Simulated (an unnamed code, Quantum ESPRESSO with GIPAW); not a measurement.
# Working through the 7Li shielding tensor of Li3BrO

A GIPAW calculation (PBE, plane-wave PAW, Quantum ESPRESSO with GIPAW in a patched development version; no macroscopic shape term) gives this shielding tensor, in ppm and Cartesian axes, for one Li site of Li3BrO (atom 3; LiO2Br4; site symmetry 4/mmm):

```
     74.950        0.000        0.000
      0.000       74.950        0.000
      0.000        0.000       88.195
```

The cell is the Pm-3m form of a database entry, atoms relaxed, static and at 0 K.

Shifts follow from reference lines fitted to measured solids with this functional and these files. 7Li: δ = (88.06 − σ), zero at aqueous Li+, fitted to 5 measured values, from Li2O, Li2S, LiBr, LiCl and LiF, with a scatter of 1.1 ppm r.m.s., with σ taken with the shape term of a sphere (7.5 ppm here). Kinds of site that fitted badly were split off after the misses were seen, so the scatter is that of the points kept.

**Task.** Find the isotropic shielding, the principal values, span and skew, and the reduced anisotropy and asymmetry, and turn them into shifts.

1. The isotropic value is a third of the trace: (74.950 + 74.950 + 88.195) / 3 = 79.36 ppm.

2. Line positions depend to first order on the symmetric part alone, (σ + σᵀ)/2, which here differs from the tensor by rounding at most. Less the isotropic value it is

```
     -4.415        0.000        0.000
      0.000       -4.415        0.000
      0.000        0.000        8.830
```

3. For this traceless matrix D, let p = tr(D²)/6 = 19.49 and q = det(D)/2 = 86.06. With φ = arccos(q / p^(3/2)) / 3 = 0.00°, the eigenvalues are 2√p cos(φ + 120°·m): 8.83, -4.41 and -4.41. So σ11 = 74.95, σ22 = 74.95 and σ33 = 88.19 ppm.

4. Span Ω = σ33 − σ11 = 13.24 ppm. Skew κ = 3(σ_iso − σ22)/Ω = 1.00.

5. In the Haeberlen order, zz is the value farthest from σ_iso (88.19), yy the nearest (74.95). The reduced anisotropy is σ_zz − σ_iso = 8.83 ppm and η = (σ_yy − σ_xx)/(σ_zz − σ_iso) = 0.00. η = 0 and κ = ±1 follow from the axis through the site.

6. On the shift scale δ = (88.06 − σ − 7.47): δ_iso = 1.23 ppm, δ11 = 5.64, δ22 = 5.64, δ33 = -7.60 ppm. From the shielding alone, a static powder pattern of a rigid site has its edges at δ11 and δ33 and its peak at δ22; the quadrupolar coupling of this nucleus reshapes it and can swamp it. The line's scatter, 1.1 ppm, is the least error to expect on δ_iso. The sphere's term is a rough estimate taken as isotropic; its anisotropy can move the principal values by a few ppm, most in hexagonal and trigonal cells, where this build's susceptibility is unreliable.

Measured cost of this study's runs, whether or not they are used above (PBE, Li3BrO, 5 atoms, k-mesh 4×4×4, cutoff 55 Ry), all on 2 MPI ranks of Arm Neoverse N1, shared host:

| program | run | wall time |
| --- | --- | --- |
| Quantum ESPRESSO's pw.x | SCF | 24 s |
| Quantum ESPRESSO's gipaw.x | NMR shieldings | 93 s |

Each time is that of one step. Some steps read the files of earlier runs, which need not all be listed here.

[Banner, clock, file and message-heading lines were taken out of the pw.x and gipaw.x logs.]

[Logs are printed without paths, hosts, clocks, repeated set-up lines and the standing remarks that a program may print on its own settings, such as how far it seeks lower states.]

[Hosts, paths, dates, database ids (printed as entryN), source tags and the programs' standing remarks are cut or masked in the printed files.]

[This study's Quantum ESPRESSO runs used a patched development version (8.0dev).]
